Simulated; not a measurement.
Computed results, one entry a study.

```
! title: CaPb3: spectral function in the small cell's zone
! method: DFT, LDA, plane-wave PAW, default files, scalar-relativistic
! program: unnamed code
! settings: cutoff 420 eV, 8×8×8 k-mesh, Fermi-Dirac occupations, smearing width 0.05 eV, photon energies (21.2, 60, 1253.6, 1486.7, 9251.7) eV, gaussian fwhm 0.15 eV, lorentzian fwhm at zero 0.1 eV, lorentzian slope 0.03 eV per eV, sample temperature 20 K, light linear, analyser angle 10 deg from the beam (unpolarised) or the polarisation (linear), emission gaussian fwhm 0.8 eV, DOS k mesh 10×10×10, DOS method tetrahedron, spectral half width 0.2 eV, supercell matrix ([-1, 1, 1], [1, -1, 1], [1, 1, -1]), primitive lattice ([0.0, 2.4455, 2.4455], [2.4455, 0.0, 2.4455], [2.4455, 2.4455, 0.0]) Å, paw
! cost: 1 run, 20 s in all on 2 threads of Arm Neoverse V1, shared host (the runs of this entry)
! notes: The database entry behind the starting cell is an old determination (1935). At 1486.7 eV the valence spectrum has its highest listed peaks within 13 eV at 0.6 eV (Pb 6p), 1.1 eV (Pb 6p), 1.8 eV (Pb 6p), 8.4 eV (Pb 6s) and 10.0 eV (Pb 6s), and the deeper Pb 5d line at 16.8 eV is higher still (without the spin–orbit splitting that a measurement shows). Spin–orbit coupling is left out, which matters for the heavy atoms here.
! least gap of the main run, on its meshes and path: under 0.05 eV or none
! weight of the stored levels near the edges (6 eV each way at most) held by levels of under half a state: 63 %, in 6.9 levels a point
! strongest listed peak within 13 eV of the zero, at 1486.7 eV: 8.4 eV binding, mostly Pb 6s
! strongest listed peak within 13 eV of the zero, at 21.2 eV: 1.9 eV binding, mostly Pb 6p
CELL_PARAMETERS angstrom
4.89100 0.00000 0.00000
0.00000 4.89100 0.00000
0.00000 0.00000 4.89100
ATOMIC_POSITIONS crystal
Pb 0.50000 0.50000 0.00000
Pb 0.50000 0.00000 0.50000
Pb 0.00000 0.50000 0.50000
Ca 0.00000 0.00000 0.00000
```

[Logs are printed without paths, hosts, clocks, repeated set-up lines and the standing remarks that a program may print on its own settings, such as how far it seeks lower states.]

[Hosts, paths, dates, database ids (printed as entryN), source tags and the programs' standing remarks are cut or masked in the printed files.]

[Maps of the electrostatic potential energy from the program leave out the sawtooth potential of an applied field or a dipole correction, so their vacuum need not be flat; work functions include it.]
